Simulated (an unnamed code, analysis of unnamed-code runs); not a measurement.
# BaZrO3 (I4/mcm), nudged elastic band: H transfer from O to O (q = +1), part 2 of 2

Aim: the barrier of one jump in BaZrO3 (I4/mcm) at charge +1: H transfer from O to O. The model is a cell of 40 host atoms with 1 H put in; H is the atom that moves.

unnamed code; plane-wave PAW DFT, PBEsol; nudged elastic band between two relaxed defect structures at fixed charge in a uniform background.

So far: The structure; Relaxation of the start point, charge +1; Relaxation of the end point, charge +1.

## Step 4: Nudged elastic band, charge +1

3 movable images are laid between the ends on a pair-potential path, which keeps atoms from colliding in the first guess. Each image feels the true force across the path and a spring force along it. The highest image is set to climb to the top of the path.

This step: plane-wave PAW DFT, PBEsol; nudged elastic band between two relaxed defect structures at fixed charge in a uniform background.

qp1_c40k1s.neb/input.yaml

```yaml
crystal:
  lattice:
    - [5.89717351, 5.89717351, 0.0]
    - [-5.89717351, 5.89717351, 0.0]
    - [0.0, 0.0, 8.38025348]
  atoms:
    - { symbol: Ba, position: [0.24302847, 0.25179284, 0.24472948] }
    - { symbol: Ba, position: [0.24828818, 0.75083594, 0.75464321] }
    - { symbol: Ba, position: [0.75061456, 0.24955999, 0.75317777] }
    - { symbol: Ba, position: [0.75713632, 0.74732213, 0.2305267] }
    - { symbol: Ba, position: [0.24405635, 0.25129467, 0.75463058] }
    - { symbol: Ba, position: [0.24851338, 0.75017503, 0.24520814] }
    - { symbol: Ba, position: [0.75116695, 0.24893222, 0.24687016] }
    - { symbol: Ba, position: [0.75811909, 0.74696745, 0.76974368] }
    - { symbol: Zr, position: [0.00025115, 0.00135161, -7.141e-05] }
    - { symbol: Zr, position: [-0.00179737, 0.50104155, 0.49998163] }
    - { symbol: Zr, position: [0.48803522, 0.01556103, 0.49976951] }
    - { symbol: Zr, position: [0.49904747, 0.49960618, -0.00017954] }
    - { symbol: Zr, position: [-0.00518416, -0.00300927, 0.49984166] }
    - { symbol: Zr, position: [0.00132309, 0.49792227, -5.978e-05] }
    - { symbol: Zr, position: [0.49801188, 0.00178299, -0.000127] }
    - { symbol: Zr, position: [0.49979859, 0.49523016, 0.49983014] }
    - { symbol: O, position: [-0.00314315, -0.001631, 0.7498666] }
    - { symbol: O, position: [-0.00080451, 0.49846057, 0.24980627] }
    - { symbol: O, position: [0.49230664, 0.00185365, 0.25125649] }
    - { symbol: O, position: [0.49824813, 0.50211027, 0.74872916] }
    - { symbol: O, position: [-0.00085856, 0.00061221, 0.24990965] }
    - { symbol: O, position: [0.00134949, 0.50059323, 0.75007241] }
    - { symbol: O, position: [0.49442945, 0.00608096, 0.74848306] }
    - { symbol: O, position: [0.50072175, 0.50593352, 0.25112604] }
    - { symbol: O, position: [0.46493817, 0.2544015, 0.49772655] }
    - { symbol: O, position: [0.48614222, 0.75116099, -0.00192573] }
    - { symbol: O, position: [0.98354412, 0.24979537, -0.00106275] }
    - { symbol: O, position: [0.96320697, 0.74840807, 0.49871624] }
    - { symbol: O, position: [0.02393545, 0.24825298, 0.5008832] }
    - { symbol: O, position: [0.01165823, 0.74956694, 0.00075021] }
    - { symbol: O, position: [0.51664026, 0.25140624, 0.00187517] }
    - { symbol: O, position: [0.54721257, 0.75518244, 0.5021099] }
    - { symbol: O, position: [0.24965247, 0.48356711, 0.00073712] }
    - { symbol: O, position: [0.24752646, 0.96340425, 0.50054002] }
    - { symbol: O, position: [0.74788994, 0.46982831, 0.5006844] }
    - { symbol: O, position: [0.74873101, 0.98476647, 0.00082112] }
    - { symbol: O, position: [0.24813663, 0.01688146, -0.00093072] }
    - { symbol: O, position: [0.25215475, 0.53786737, 0.4993554] }
    - { symbol: O, position: [0.74216173, 0.01491539, 0.49866476] }
    - { symbol: O, position: [0.75046004, 0.51480846, -0.00085048] }
    - { symbol: H, position: [0.65633754, 0.80306215, 0.50032597] }
total_charge: 1
basis:
  ecutwfc: 420
  xc_grid: 2
hamiltonian:
  xc: pbesol
kpoints:
  mp_grid: { grid: [1, 1, 1], shift: [0.25, 0.25, 0.25] }
scf:
  occupations: { method: fixed }
  max_iter: 100
output:
  forces: true
neb:
  images: 3
  f_tol: 0.04
  climbing: true
  initial_path: idpp
  max_iterations: 45
  order_check: false
  final_atoms:
    - { symbol: Ba, position: [0.24865012, 0.25566888, 0.24532983] }
    - { symbol: Ba, position: [0.24860874, 0.74664048, 0.75834684] }
[... 1 atom line left out ...]
    - { symbol: Ba, position: [0.74846863, 0.74339115, 0.23575821] }
[... 3 atom lines left out ...]
    - { symbol: Ba, position: [0.7494829, 0.74374197, 0.76390314] }
[... 2 atom lines left out ...]
    - { symbol: Zr, position: [0.48504341, 0.00210796, 0.50026835] }
[... 1 atom line left out ...]
    - { symbol: Zr, position: [0.01272877, 0.00180906, 0.50022448] }
[... 2 atom lines left out ...]
    - { symbol: Zr, position: [0.5014514, 0.50416296, 0.5001982] }
[... 2 atom lines left out ...]
    - { symbol: O, position: [0.4944572, 0.00137525, 0.25155369] }
[... 3 atom lines left out ...]
    - { symbol: O, position: [0.4997637, 0.00133124, 0.74864186] }
[... 4 atom lines left out ...]
    - { symbol: O, position: [0.95404624, 0.75436681, 0.49938759] }
[... 3 atom lines left out ...]
    - { symbol: O, position: [0.54398785, 0.75462281, 0.50013641] }
[... 1 atom line left out ...]
    - { symbol: O, position: [0.24890257, 0.95789747, 0.50219508] }
[... 4 atom lines left out ...]
    - { symbol: O, position: [0.74891732, 0.01994519, 0.49759907] }
[... 1 atom line left out ...]
    - { symbol: H, position: [0.74795664, 0.90101916, 0.4988675] }
```

Launch:

```console
> dft run input.yaml --threads 32 --pin off --max-ram 84787MiB --backend cuda --events-out ev --progress --plain --runs-dir out --max-vram 78GiB
```

Numbers of over 12 decimals in the logs are rounded to 6 here.

Output:

```text
[...]
Warning: neb: disabling space-group detection — the band's intermediate images generally break the endpoint symmetry, so the full k-mesh is solved, and no spatial operation symmetrises the density, except that a semilocal band can use its path's symmetry [...]
[...]
parallel-image band execution: 3 concurrent image workers
NEB image 0
[...]
Crystal: 41 atoms, lattice volume = 582.874 Å³
Basis set: ecut = 420 eV, 11397 PW (Γ), exchange–correlation on 120×120×120 points (8 copies of the dense FFT grid, shifted against one another)
Bands: 201, of which v1, the nominal top of the filled ones, is band 160 counted from 1 (159 counted from 0)
Symmetry: 1 space group operations
k-points: 1
[...]
SCF iter   1: F=—  HF=-93491.029299 eV  |F-HF|=—  |Δ(HF+E_count)|=         —  Δρ=1.14e-2  dr2=7.15e-1  ethr=1.77e-3  ⟨swp⟩=5.0  Hψ=675  notcnv=0  defer=36
[...]
SCF iter   2: F=—  HF=-93490.872193 eV  |F-HF|=—  |Δ(HF+E_count)|=   1.57e-1  Δρ=4.21e-3  dr2=6.24e-2  ethr=2.23e-4  ⟨swp⟩=2.0  Hψ=324  notcnv=0  defer=38
[...]
SCF iter   9: F=-93490.858561 eV  HF=-93490.858561 eV  |F-HF|=2.05e-8  |Δ(HF+E_count)|=   1.85e-8  Δρ=2.52e-6  dr2=3.15e-8  ethr=3.13e-11  ⟨swp⟩=4.0  Hψ=685  notcnv=0
SCF 1 converged in 9 iterations: F = -93490.858561 eV  dr2 = 3.15e-8
[...]
NSCF: frozen V_eff on 1 k-points
NEB image 4
[...]
SCF 2 converged in 8 iterations: F = -93490.946113 eV  dr2 = 6.42e-8
[...]
NEB end point (image 0): max|allowed force component| = 1.769e-2 eV/Å (the criterion of neb.relax_end_points is 1.000e-2)
[...]
SCF 3 converged in 9 iterations: F = -93490.267744 eV  dr2 = 4.47e-8
[...]
SCF 5 converged in 9 iterations: F = -93490.437104 eV  dr2 = 5.26e-8
[...]
SCF 7 converged in 9 iterations: F = -93490.392364 eV  dr2 = 1.74e-8
[...]
SCF 9 converged in 9 iterations: F = -93490.607756 eV  dr2 = 3.89e-8
[...]
SCF 11 converged in 9 iterations: F = -93490.553491 eV  dr2 = 7.82e-8
[...]
SCF 13 converged in 9 iterations: F = -93490.705627 eV  dr2 = 1.27e-8
[...]
SCF 15 converged in 8 iterations: F = -93490.794019 eV  dr2 = 4.98e-9
[...]
SCF 17 converged in 8 iterations: F = -93490.902635 eV  dr2 = 4.81e-9
[...]
SCF 19 converged in 9 iterations: F = -93490.709110 eV  dr2 = 6.27e-9
[...]
SCF 21 converged in 7 iterations: F = -93490.820590 eV  dr2 = 7.97e-8
[...]
SCF 23 converged in 6 iterations: F = -93490.900762 eV  dr2 = 9.75e-8
[...]
SCF 25 converged in 7 iterations: F = -93490.717252 eV  dr2 = 1.90e-8
[...]
SCF 27 converged in 6 iterations: F = -93490.824222 eV  dr2 = 8.27e-9
[...]
SCF 29 converged in 6 iterations: F = -93490.901985 eV  dr2 = 2.98e-8
[...]
SCF 31 converged in 7 iterations: F = -93490.719487 eV  dr2 = 1.01e-8
[...]
SCF 33 converged in 6 iterations: F = -93490.827201 eV  dr2 = 6.29e-9
[...]
SCF 35 converged in 5 iterations: F = -93490.900442 eV  dr2 = 6.32e-8
[...]
this run last wrote the band of iteration 11 to <dir>
--- NEB band (5 images, 11 band iterations, 267 SCF iterations) ---
  forward barrier  = 0.138592 eV
  backward barrier = 0.226144 eV
  climbing image's point = of an order that was not read
  energies are F+E_penalty+E_count in eV, relative to image 0
  image     s (Å)  Δ vs image 0  max|band force component| (eV/Å)
      0    0.0000      0.000000                                 —
      1    0.2953      0.031360                          1.734e-2
  *   2    0.5906      0.138592                          1.837e-2
      3    1.0302     -0.041880                          1.564e-2
      4    1.4698     -0.087552                                 —
  climbing-image geometry (image 2):
  cell:  # Å, volume = 582.8744 Å³
    - [5.89717351, 5.89717351, 0.0]
    - [-5.89717351, 5.89717351, 0.0]
    - [0.0, 0.0, 8.38025348]
  atoms:
    - { symbol: Ba, position: [0.245178, 0.254683, 0.244246] }
    - { symbol: Ba, position: [0.247210, 0.748767, 0.755881] }
    - { symbol: Ba, position: [0.749442, 0.250437, 0.753609] }
    - { symbol: Ba, position: [0.755884, 0.746568, 0.234875] }
    - { symbol: Ba, position: [0.246195, 0.254621, 0.755909] }
    - { symbol: Ba, position: [0.247696, 0.748191, 0.244265] }
    - { symbol: Ba, position: [0.749846, 0.249983, 0.247139] }
    - { symbol: Ba, position: [0.756435, 0.745917, 0.764989] }
    - { symbol: Zr, position: [-0.000634, 0.001123, -4.021223474760239e-5] }
    - { symbol: Zr, position: [0.000587, 0.499203, 0.500120] }
    - { symbol: Zr, position: [0.480572, 0.015315, 0.499983] }
    - { symbol: Zr, position: [0.499825, 0.500939, 0.000130] }
    - { symbol: Zr, position: [-0.001172, -0.005249, 0.499923] }
    - { symbol: Zr, position: [0.000495, 0.498123, 0.000103] }
    - { symbol: Zr, position: [0.497438, 0.002024, 1.4489790421212696e-5] }
    - { symbol: Zr, position: [0.505088, 0.505342, 0.500071] }
    - { symbol: O, position: [-0.004404, -0.001399, 0.749272] }
    - { symbol: O, position: [0.000247, 0.497093, 0.249753] }
    - { symbol: O, position: [0.489468, 0.006326, 0.251480] }
    - { symbol: O, position: [0.500073, 0.506436, 0.749144] }
    - { symbol: O, position: [-0.002235, 0.000182, 0.250466] }
    - { symbol: O, position: [0.002776, 0.498539, 0.750338] }
    - { symbol: O, position: [0.491841, 0.008169, 0.748335] }
    - { symbol: O, position: [0.502720, 0.507667, 0.251005] }
    - { symbol: O, position: [0.477998, 0.255571, 0.499022] }
    - { symbol: O, position: [0.484766, 0.752212, -0.000798] }
    - { symbol: O, position: [0.983589, 0.249766, -0.000869] }
    - { symbol: O, position: [0.975105, 0.745914, 0.499001] }
    - { symbol: O, position: [0.020090, 0.244475, 0.500573] }
    - { symbol: O, position: [0.013570, 0.749367, 0.000733] }
    - { symbol: O, position: [0.515649, 0.252719, 0.000725] }
    - { symbol: O, position: [0.560938, 0.760773, 0.501406] }
    - { symbol: O, position: [0.250156, 0.484044, 0.001090] }
    - { symbol: O, position: [0.246163, 0.962455, 0.500509] }
    - { symbol: O, position: [0.751631, 0.469018, 0.501242] }
    - { symbol: O, position: [0.747677, 0.985908, 0.000866] }
    - { symbol: O, position: [0.247309, 0.017918, -0.000985] }
    - { symbol: O, position: [0.254736, 0.529979, 0.499186] }
    - { symbol: O, position: [0.741335, -0.010630, 0.497886] }
    - { symbol: O, position: [0.750634, 0.513406, -0.000979] }
    - { symbol: H, position: [0.673396, 0.855831, 0.499771] }
```

Wall time 6.9 s (1 × NVIDIA GB200 with 32 threads of Arm Neoverse V2, shared host); peak memory 1.5 GiB.

Reading the cycles: dr2 is the Hartree energy of the density residual (eV), the measure of convergence; HF is the Harris–Foulkes estimate of the energy, which meets the free energy F at convergence.

The path, image by image:

```csv
image,path (Å),energy (eV),"H41: x, y, z (Å)"
0,0.000,0.0000,"-0.865, 8.606, 4.193"
1,0.295,0.0314,"-0.992, 8.781, 4.189"
2,0.591,0.1386,"-1.076, 9.018, 4.188"
3,1.030,-0.0419,"-1.038, 9.406, 4.185"
4,1.470,-0.0876,"-0.903, 9.724, 4.181"
```

Read from the output:

```
free energy      : -93490.7200 eV
barrier forward  : 0.1386 eV
barrier backward : 0.2261 eV
end less start   : -0.08755 eV
hop length       : 1.119 Å
```

Track of the atom that was set to move:

```csv
image,x (Å),y (Å),z (Å),nearest neighbour,distance (Å)
0,-0.865,8.606,4.193,O,0.994
1,-0.992,8.781,4.189,O,1.032
2,-1.076,9.018,4.188,O,1.228
3,-1.038,9.406,4.185,O,1.015
4,-0.903,9.724,4.181,O,0.992
```

The band met its tolerance of 0.04 eV/Å after 11 iterations, with image 2 on top (the start counts as 0). H41, which moves farthest between the ends, has 1 O at 0.99 Å nearest at the start and 2 O at 1.23 to 1.25 Å at the top.

## Step 5: Single point at the top of the path, PBEsol

A single point at the top of the band gives the levels near the gap and the populations there.

This step: plane-wave PAW DFT, PBEsol; single point of a defect supercell on a structure of the PBEsol path.

qp1_c40k1s.top.probe/input.yaml

```yaml
crystal:
  lattice:
    - [5.89717351, 5.89717351, 0.0]
    - [-5.89717351, 5.89717351, 0.0]
    - [0.0, 0.0, 8.38025348]
  atoms:
    - { symbol: Ba, position: [0.2451781, 0.25468286, 0.24424638] }
    - { symbol: Ba, position: [0.24720952, 0.74876695, 0.75588102] }
[... 1 atom line left out ...]
    - { symbol: Ba, position: [0.75588412, 0.74656796, 0.23487451] }
[... 3 atom lines left out ...]
    - { symbol: Ba, position: [0.75643477, 0.7459173, 0.76498897] }
[... 2 atom lines left out ...]
    - { symbol: Zr, position: [0.48057159, 0.015315, 0.49998275] }
[... 1 atom line left out ...]
    - { symbol: Zr, position: [-0.0011716, -0.00524884, 0.49992348] }
[... 2 atom lines left out ...]
    - { symbol: Zr, position: [0.50508831, 0.50534151, 0.5000714] }
[... 2 atom lines left out ...]
    - { symbol: O, position: [0.48946796, 0.00632613, 0.25148041] }
[... 3 atom lines left out ...]
    - { symbol: O, position: [0.49184119, 0.00816925, 0.74833535] }
[... 4 atom lines left out ...]
    - { symbol: O, position: [0.97510486, 0.7459138, 0.49900069] }
[... 3 atom lines left out ...]
    - { symbol: O, position: [0.56093844, 0.76077325, 0.501406] }
[... 1 atom line left out ...]
    - { symbol: O, position: [0.24616336, 0.9624554, 0.50050913] }
[... 4 atom lines left out ...]
    - { symbol: O, position: [0.74133463, -0.01062972, 0.49788593] }
[... 1 atom line left out ...]
    - { symbol: H, position: [0.67339568, 0.85583107, 0.49977088] }
total_charge: 1
basis:
  ecutwfc: 420
  xc_grid: 2
hamiltonian:
  xc: pbesol
kpoints:
  mp_grid: { grid: [1, 1, 1], shift: [0.25, 0.25, 0.25] }
scf:
  occupations: { method: fixed }
  max_iter: 100
output:
  forces: true
  eigenvalues: true
  eigenstates: { localisation: true }
  populations: true
  write_density: true
  write_potential: true
  volumetric_format: npy
  elf: true
checkpoint:
  write: "../qp1_c40k1s.top.probe.run"
  compress: false
  write_wavefunctions: false
  write_every: 100000
```

Output:

```text
[...]
device memory: the entry about to start is reckoned to put 3.5 GiB on a device that reports 181.8 GiB free (of which the cap on the GPU budget leaves the run 78.0 GiB)
GPU FFT provider: cuFFT
GPU libraries: cuBLAS 13.8.1, cuFFT 12.4.0, cuSOLVER 12.3.2
GPU matrix products: emulated (plane waves: as basis.precision tells), large ones in fixed point in workspaces of 1.00 GiB
Crystal: 41 atoms, lattice volume = 582.874 Å³
Basis set: ecut = 420 eV, 11397 PW (Γ), exchange–correlation on 120×120×120 points (8 copies of the dense FFT grid, shifted against one another)
Bands: 201, of which v1, the nominal top of the filled ones, is band 160 counted from 1 (159 counted from 0)
Symmetry: 1 space group operations
[...]
k-points: 1
[...]
GPU buffer pool allocated for 216000 grid points (all kernels)
GPU transforms: local potential and band sums: pruned to the plane-wave sphere, on 60×60×60
[...]
atom  23  O      0.00534611    -0.00112019    -0.00185087
  [... 4 atoms left out ...]
  atom  28  O      0.00229943     0.00363210    -0.00298453
  [... 3 atoms left out ...]
  atom  32  O     -0.00389785     0.01183800    -0.00650415
  [... 6 atoms left out ...]
  atom  39  O      0.00968110    -0.01771239     0.00430062
  [... 1 atom left out ...]
  atom  41  H     -0.01181443     0.00185513    -0.00216155
  max |Σ_I F_I| component: 3.15e-5 eV/Å
--- Band table (eV) ---
[...]
--- Löwdin populations: 41 sites ---
  site symbol       q [e]
     0     Ba      8.1981
     1     Ba      8.2015
  [... 1 atom left out ...]
     3     Ba      8.1947
  [... 3 atoms left out ...]
     7     Ba      8.1950
  [... 2 atoms left out ...]
    10     Zr     10.7956
  [... 1 atom left out ...]
    12     Zr     10.7770
  [... 5 atoms left out ...]
    18      O      6.8438
  [... 3 atoms left out ...]
    22      O      6.8450
  [... 4 atoms left out ...]
    27      O      6.8241
  [... 3 atoms left out ...]
    31      O      6.8311
  [... 6 atoms left out ...]
    38      O      6.8141
  [... 1 atom left out ...]
    40      H      0.7127
  spilling = 0.009645 (of n_electrons = 320.000000)
[key lines of the parts left out:]
SCF converged after 8 iterations
Free energy (F): -93490.719969 eV
Fermi energy:    9.614193 eV
```

Run time: 1.7 s. Hardware: 1 × NVIDIA GB200 with 32 threads; peak memory 1.2 GiB; 4.5 s of CPU time.

Read from the output:

```yaml
free_energy: -93490.7200 eV
```

States next to the filling edge at the first k-point, on the run's own zero (eigenstates.tsv). The participation number counts the atoms that a state is spread over, of 41; bands count from 0.

```csv
spin,band,energy (eV),occupation,participation,largest share on,share
both,154,9.412,2.00,11.2,O35,0.18
both,155,9.456,2.00,18.6,O23,0.11
both,156,9.531,2.00,19.1,O31,0.08
both,157,9.565,2.00,16.2,O37,0.11
both,158,9.601,2.00,19.4,O22,0.09
both,159,9.614,2.00,14.6,O18,0.10
both,160,13.606,0.00,21.6,Zr11,0.10
both,161,13.717,0.00,20.5,Zr14,0.09
both,162,13.729,0.00,21.1,Zr14,0.10
both,163,13.887,0.00,19.0,Zr11,0.09
both,164,13.901,0.00,18.6,Zr14,0.09
```

Under PBEsol at one point at (¼, ¼, ¼), the highest filled state is spread over 15 of 41 atoms, and the lowest empty one, 3.99 eV above it, is spread over 22 of 41 atoms.

Löwdin populations of the atoms near the centre, and their excess over far atoms of the same element, which can also hold differences between inequivalent host sites (the log counts sites from 0):

```csv
atom,distance from the centre (Å),electrons,excess
H41,0.41,0.713,-
O32,1.15,6.831,-0.024
O39,1.30,6.814,-0.042
Zr11,1.68,10.796,-0.013
O23,2.61,6.845,-0.011
O19,2.61,6.844,-0.012
Ba4,2.70,8.195,-0.005
Ba8,2.70,8.195,-0.004
```

The distance between the highest filled and the lowest empty level goes from 4.00 eV at the start to 3.99 eV at the top.

## Step 6: Summary of results

```
barrier forward                         : 0.14 eV
barrier backward                        : 0.23 eV
end less start                          : -0.09 eV
hop length                              : 1.12 Å
band iterations, as the log counts them : 11
```

**Reading.** The top of the band lies 0.14 eV above the start and 0.23 eV above the end. For hydrogen, zero-point energy and tunnelling change the rate much, so no rate follows from this barrier alone. The order of the top as a saddle was not checked for all atoms, so a bent path could be lower. No image-charge correction is applied; it largely cancels along a path if the charge stays localised alike. Limits: one k-point off the zone centre stands for the whole zone; periodic copies of the defect are only 8.3 Å apart; spin–orbit coupling, which can matter with heavy atoms, is left out.

[Logs are printed without paths, hosts, clocks, repeated set-up lines and the standing remarks that a program may print on its own settings, such as how far it seeks lower states.]

[Hosts, paths, dates, database ids (printed as entryN), source tags and the programs' standing remarks are cut or masked in the printed files.]
